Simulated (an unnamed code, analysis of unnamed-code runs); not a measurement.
# Where V_O (site 2) puts its levels in the gap of Li2Si2O5 (Ccc2)

Charge states of V_O (site 2) in Li2Si2O5 (Ccc2), set against the band edges. Model: a cell of 72 host atoms with 1 O taken out.

Calculated with the unnamed code; place-levels on LDA runs: charge-transition levels and formation energies with image-charge correction and potential alignment at the atomic sites.

## (1) The structure

The cell holds 71 atoms: 16 Li, 16 Si and 39 O. Cell: a = 9.450 Å, b = 11.469 Å, c = 7.798 Å, α = 111.6°, β = 90.0°, γ = 90.0°. It derives from Li2Si2O5 (space group Ccc2). Nearest the centre at fractional (0.533, 0.269, 0.273): Si44 at 1.65 Å, Si6 at 1.65 Å, Li2 at 2.00 Å, O51 at 2.61 Å, O16 at 2.61 Å, O31 at 2.63 Å, O48 at 2.65 Å, O47 at 2.65 Å.

Coordinates:

```xyz
71
Lattice="0.0000 0.0000 9.4501 -11.4688 0.0000 0.0000 2.8672 -7.2513 0.0000" Properties=species:S:1:pos:R:3 pbc="T T T"
Li    1.9984   -6.4271    1.9117
Li   -0.8688   -0.8242    4.2743
Li   -1.9984   -6.4271    4.2743
Li   -4.8656   -0.8242    1.9117
Si    0.8991   -5.1176    4.2787
Si   -3.7663   -2.1338    4.2787
Si   -0.8991   -5.1176    1.9162
Si   -1.9681   -2.1338    1.9162
O    -1.9116   -6.2326    2.3835
O    -4.7788   -1.0188    0.0209
O    -1.4336   -3.6257    2.2002
O    -0.9556   -1.0188    2.3835
O     1.4336   -3.6257    4.5627
O    -2.3073   -1.9768    0.3132
O     0.5599   -5.2745    2.6757
O    -3.4271   -1.9768    2.6757
O    -0.5599   -5.2745    0.3132
O     1.9116   -6.2326    0.0209
Li   -3.7360   -6.4271    1.9117
Li   -6.6032   -0.8242    4.2743
Li   -7.7328   -6.4271    4.2743
Li  -10.6000   -0.8242    1.9117
Si   -4.8353   -5.1176    4.2787
Si   -9.5007   -2.1338    4.2787
Si   -6.6335   -5.1176    1.9162
Si   -7.7025   -2.1338    1.9162
O    -7.6460   -6.2326    2.3835
O   -10.5132   -1.0188    0.0209
O    -7.1680   -3.6257    2.2002
O    -6.6900   -1.0188    2.3835
O    -4.3008   -3.6257    4.5627
O    -8.0418   -1.9768    0.3132
O    -5.1746   -5.2745    2.6757
O    -9.1615   -1.9768    2.6757
O    -6.2943   -5.2745    0.3132
O    -3.8228   -6.2326    0.0209
Li    1.9984   -6.4271    6.6368
Li   -0.8688   -0.8242    8.9993
Li   -1.9984   -6.4271    8.9993
Li   -4.8656   -0.8242    6.6368
Si    0.8991   -5.1176    9.0037
Si   -3.7663   -2.1338    9.0037
Si   -0.8991   -5.1176    6.6412
Si   -1.9681   -2.1338    6.6412
O    -1.9116   -6.2326    7.1085
O    -4.7788   -1.0188    4.7460
O    -1.4336   -3.6257    6.9253
O    -0.9556   -1.0188    7.1085
O     1.4336   -3.6257    9.2878
O     0.5599   -5.2745    7.4008
O    -3.4271   -1.9768    7.4008
O    -0.5599   -5.2745    5.0383
O     1.9116   -6.2326    4.7460
Li   -3.7360   -6.4271    6.6368
Li   -6.6032   -0.8242    8.9993
Li   -7.7328   -6.4271    8.9993
Li  -10.6000   -0.8242    6.6368
Si   -4.8353   -5.1176    9.0037
Si   -9.5007   -2.1338    9.0037
Si   -6.6335   -5.1176    6.6412
Si   -7.7025   -2.1338    6.6412
O    -7.6460   -6.2326    7.1085
O   -10.5132   -1.0188    4.7460
O    -7.1680   -3.6257    6.9253
O    -6.6900   -1.0188    7.1085
O    -4.3008   -3.6257    9.2878
O    -8.0418   -1.9768    5.0383
O    -5.1746   -5.2745    7.4008
O    -9.1615   -1.9768    7.4008
O    -6.2943   -5.2745    5.0383
O    -3.8228   -6.2326    4.7460
```

Known beforehand: the electronic dielectric constant, (2.52, 2.54, 2.57), and the static one, (5.05, 4.97, 5.61), from a response run on this crystal (DFPT, PBEsol) at that run's own cell.

The cell's shortest repeat is 7.8 Å.

## (2) What was run first

Levels follow from differences of total energies between charge states, each relaxed by itself.

Each atom starts 0.08 Å or so off its site in a random direction. Forces are taken at the zone centre alone. The cell holds 1 electron fewer than the neutral one, with a uniform background that keeps it neutral on the whole. The electron count is odd, so at least one spin is unpaired; this run locks the moment at 1 μB.

The sampling was tested on the host first: at the k-points planned (1x1x1 Gamma-centred) its energy lies 0.002 eV an atom from the dense-mesh value, under the bound of 0.02 eV set for this test; that bounds the host's error, not the defect's.

One of the inputs; charge, spin and start change from state to state.

qp1_M1.relax_smeared/input.yaml

```yaml
crystal:
  lattice:
    - [0.0, 0.0, 4.72505638]
    - [-5.73440358, 0.0, 0.0]
    - [2.86720179, -7.25132004, 0.0]
  atoms:
    - { symbol: Li, position: [0.40459393, 0.09467187, 0.88633699] }
    - { symbol: Li, position: [0.90459393, 0.20833488, 0.11366301] }
    - { symbol: Li, position: [0.90459393, 0.79166512, 0.88633699] }
    - { symbol: Li, position: [0.40459393, 0.90532813, 0.11366301] }
    - { symbol: Si, position: [0.90553177, 0.19607674, 0.70574114] }
    - { symbol: Si, position: [0.90553177, 0.80392326, 0.29425886] }
    - { symbol: Si, position: [0.40553177, 0.5096644, 0.70574114] }
    - { symbol: Si, position: [0.40553177, 0.4903356, 0.29425886] }
    - { symbol: O, position: [0.50443221, 0.76311, 0.85950602] }
    - { symbol: O, position: [0.00443221, 0.90360398, 0.14049398] }
    - { symbol: O, position: [0.46564433, 0.5, 0.5] }
    - { symbol: O, position: [0.50443221, 0.23689, 0.14049398] }
    - { symbol: O, position: [0.96564433, 0.0, 0.5] }
    - { symbol: O, position: [0.06628727, 0.53867542, 0.27261196] }
    - { symbol: O, position: [0.56628727, 0.26606347, 0.72738804] }
    - { symbol: O, position: [0.56628727, 0.73393653, 0.27261196] }
    - { symbol: O, position: [0.06628727, 0.46132458, 0.72738804] }
    - { symbol: O, position: [0.00443221, 0.09639602, 0.85950602] }
  supercell: [2, 2, 1]
  defects: [{ vacancy: 49 }]
total_charge: 1
basis:
  ecutwfc: 420
  xc_grid: 2
hamiltonian:
  xc: lda
kpoints:
  mp_grid: { grid: [1, 1, 1] }
magnetization:
  spin_polarized: true
  initial_magnetization: 1
  spin_locking: { lock_magnetization: hard }
scf:
  occupations: { method: fermi_dirac, width: 0.01 }
  max_iter: 100
output:
  forces: true
  charged_corrections: { epsilon: [2.52, 2.54, 2.57], static_epsilon: [5.05, 4.97, 5.61] }
relax:
  f_tol: 0.01
  max_steps: 80
  random_displacement: { amplitude: 0.08, seed: 7 }
checkpoint:
  write: "../qp1_M1.relax_smeared.run"
  compress: false
  write_wavefunctions: true
  write_every: 100000
```

Command:

```console
dft run input.yaml --threads 4 --pin off --max-ram 7536MiB --backend cpu --events-out ev --progress --plain --runs-dir out
```

The run of this state that the levels use, under LDA:

qp1_M1.point/input.yaml

```yaml
crystal:
  checkpoint: "../qp1_M1.relax_smeared.run"
  host: checkpoint
total_charge: 1
basis:
  ecutwfc: 420
  xc_grid: 2
hamiltonian:
  xc: lda
kpoints:
  mp_grid: { grid: [1, 1, 1] }
magnetization:
  spin_polarized: true
  initial_magnetization: 1
  spin_locking: { lock_magnetization: hard }
scf:
  occupations: { method: fermi_dirac, width: 0.01 }
  max_iter: 100
output:
  forces: true
  eigenvalues: true
  charged_corrections:
    epsilon: [2.52, 2.54, 2.57]
    static_epsilon: [5.05, 4.97, 5.61]
    defect_position: [0.533144, 0.269338, 0.272612]
  eigenstates: { localisation: true }
  populations: true
  efg: {}
  band_densities: [{ bands: [v1, v1] }, { bands: [c1, c1] }]
  write_density: true
  write_potential: true
  volumetric_format: npy
  elf: true
checkpoint:
  write: "../qp1_M1.point.run"
  compress: false
  write_wavefunctions: false
  write_every: 100000
```

Relaxations under LDA at the zone centre alone; times on 4 threads of AMD EPYC 9R45, shared host:

| charge | moment (μB) | occupations | outcome | steps | largest displacement against the far atoms (Å) | time |
| --- | --- | --- | --- | --- | --- | --- |
| +1 | 1 | fermi-dirac | converged | 11 | 0.33 | 30 s |
| 0 | 0 | fermi-dirac | converged | 9 | 0.37 | 12 s |

Single points under LDA at the zone centre alone; times on 4 threads of AMD EPYC 9R45, shared host:

| charge | moment (μB) | occupations | outcome | time |
| --- | --- | --- | --- | --- |
| +1 | 1 | fermi-dirac | converged | 8.2 s |
| 0 | 0 | fermi-dirac | converged | 2.4 s |

Distances (Å) from the ideal centre to the nearest atoms after relaxation with LDA:

| charge | moment (μB) | 1. | 2. | 3. | 4. | 5. | 6. |
| --- | --- | --- | --- | --- | --- | --- | --- |
| 0 | 0 | Si 1.39 | Si 1.49 | Li 2.13 | O 2.31 | O 2.39 | O 2.47 |
| +1 | 1 | Si 1.58 | Si 1.68 | Li 2.20 | O 2.37 | O 2.48 | O 2.49 |

## (3) Placing the levels, LDA

A charged cell interacts with its images and the background, and its potential has another zero than the host's. place-levels removes the first by a point-charge model, screened by the static dielectric constant since the ions have relaxed around the charge, and the second by comparing potentials at atoms far from the defect.

The host is a run of the defect-free crystal in the same cutoffs, grids and k-points, so that basis and sampling errors cancel in part in the differences. The host is run in a cell of 18 atoms on a matching mesh. Its band edges are searched through the zone by a band path, so the gap is smaller than, or equal to, that on the mesh. Chemical potentials are energies per atom of O (O2 molecule), run with the same functional and cutoff.

levels.point.yaml

```yaml
host:
  run: host.point.run
states: [qp1_M1.point.run, q0.point.run]
geometry_from:
  qp1_M1.point.run: qp1_M1.relax_smeared.run
  q0.point.run: q0.relax_smeared.run
  host.point.run: host.relax.run
chemical_potentials:
  O:
    energy: -552.351713
    dataset: "<sha256 of the dataset>"
epsilon: [2.52, 2.54, 2.57]
static_epsilon: [5.05, 4.97, 5.61]
vertical:
  - { from: qp1_M1.point.run, to: qp1_M1.point_neutral.run }
```

Command:

```console
dft place-levels levels.point.yaml -- --threads 4 --pin off --max-ram 7536MiB
```

Numbers of over 12 decimals in the logs are rounded to 6 here.

Log:

```text
[... repeated set-up lines and file paths are left out, and long positions are rounded to six places ...]
(+1/0) 0.390 eV above the valence edge, 4.894 eV under the conduction edge
formation energy of charge +1: +5.647 eV with the Fermi level at the valence edge
formation energy of charge 0: +6.037 eV with the Fermi level at the valence edge
vertical +1 to 0: no energy, since no alignment is typed
  the change from vertical[0].from (qp1_M1.point.run) to vertical[0].to (qp1_M1.point_neutral.run): by its potential at epsilon [2.52, 2.54, 2.57] it stands at 0.567 0.317 0.269, with an rms radius of about 1.8 Å (1.2 1.1 0.7 Å across the planes of the cell's [...]
  edges by lda, gap 5.284 eV; the host is sampled to repeats of 7.80 Å
  the defect's cells are sampled to repeats of 7.80 Å, like sampling
  charge +1: -34714.3293 eV with its correction of +0.292 eV, at epsilon [5.05, 4.97, 5.61], aligned at sites: -0.1233 eV, mean over 52 atomic sites at or beyond 3.90 Å from the host's site at [0.5332, 0.2692, 0.2736] by the defect at [0.5331, 0.2693, [...]
  charge 0: +0.000 eV for its dipole among its images, +0.002 omitted
  of states[0] (qp1_M1.point.run): its only k-point is the zone centre, where a defect's energies can be off by tenths of an eV or more: see "From the zone centre to a mesh" in the quickstart; [...]
  of states[1] (q0.point.run): its only k-point is the zone centre, where a defect's energies can be off by tenths of an eV or more: see "From the zone centre to a mesh" in the quickstart; [...]
  of vertical[0].from (qp1_M1.point.run): its only k-point is the zone centre, where a defect's energies can be off by tenths of an eV or more: see "From the zone centre to a mesh" in the quickstart; [...]
  of vertical[0].to (qp1_M1.point_neutral.run): its only k-point is the zone centre, where a defect's energies can be off by tenths of an eV or more: see "From the zone centre to a mesh" in the quickstart; [...]
```

The job ended after 0.15 s (4 threads of AMD EPYC 9R45, shared host).

Levels between the charges placed, in eV above the valence top:

|  | gap (eV) | (+1/0) |
| --- | --- | --- |
| LDA | 5.28 | 0.39 |

Corrections by state:

| charge | moment (μB) | image terms and alignment (eV) | band filling (eV) | ε used | over the lowest of its charge, as the program ranks them, band filling apart (eV) |
| --- | --- | --- | --- | --- | --- |
| +1 | 1.0 | 0.292 | - | principal values (4.97, 5.05, 5.61) | 0.000 |
| 0 | 0.0 | 0.000 | - | - | 0.000 |

The charged structures listed were also run neutral, and place-levels reads from each pair, by the potential or the spins, how wide the charge is by which they differ; that can be the carrier of either run.

| charge | rms radius (Å) | spread where it is widest against the cell (Å) | wide from (Å) | reading |
| --- | --- | --- | --- | --- |
| +1 | 1.8 | 1.23 | 1.64 | narrow |

The neutral runs of these pairs need not share the spin of the lowest neutral state, and very wide values only mean spread over the cell.

From the program's caveats on the states, each cut to its opening words:

- charge +1 (1 μB), 0: its only k-point is the zone centre, where a defect's energies can be off by tenths of an eV or more
- charge +1 (1 μB): its displacements don't fall off away from the defect: farther atoms stand 0.042 Å off the host's places
- charge 0: its displacements don't fall off away from the defect: farther atoms stand 0.049 Å off the host's places

Chemical potentials of the elements' reference phases, run alike. Formation energies (elemental references), with the Fermi level at the valence top and at the conduction bottom (gap 5.28 eV):

| charge | at valence top (eV) | at conduction bottom (eV) | correction included (eV) |
| --- | --- | --- | --- |
| +1 | 5.65 | 10.93 | 0.29 |
| 0 | 6.04 | 6.04 | 0.00 |

(Fermi level (eV), lowest formation energy (eV)): (0.00, 5.65), (0.48, 6.04), (0.96, 6.04), (1.44, 6.04), (1.92, 6.04), (2.40, 6.04), (2.88, 6.04), (3.36, 6.04), (3.84, 6.04), (4.32, 6.04), (4.80, 6.04), (5.28, 6.04)

## (4) Outcome

```
gap of the host                                                             : 5.28 eV (LDA)
level (plus 1/0)                                                            : 0.39 eV above the valence top
lowest of the charges placed, just above the valence top (0.02 eV)          : +1
lowest of the charges placed, just below the conduction bottom (0.02 eV)    : 0
lowest formation energy at mid-gap of the charges run, elemental references : 6.04 eV
```

What this shows: Of the charges placed (0 and +1), the lowest changes at 0.39 eV (+1/0) above the valence top, in a gap of 5.28 eV. Charges above +1 and below 0 were not placed, so these runs say nothing of levels that involve them. States placed: +1 at 1 μB; 0 at 0 μB. Other spin states or structures, where not listed, weren't placed. Keep in mind: sampling at the zone centre alone can move energies of charged and open-shell states by tenths of an eV or more in cells of this size; the images are only 7.8 Å apart; LDA makes the gap too small and tends to spread out bound carriers; where a gas molecule sets a chemical potential or the host's formation energy, its binding is uncorrected.

[Logs are printed without paths, hosts, clocks, repeated set-up lines and the standing remarks that a program may print on its own settings, such as how far it seeks lower states.]

[Hosts, paths, dates, database ids (printed as entryN), source tags and the programs' standing remarks are cut or masked in the printed files.]

[Where a table of states has a column of steps, it counts the stored structures, which are thinned; the runs took as many ionic steps or more.]

[A defect's name tells the site on which it was built; relaxed atoms can leave that site.]

[For some hosts the program warned that the k-mesh of the response run may be too coarse for force constants and the static dielectric constant; such warnings are not shown here.]
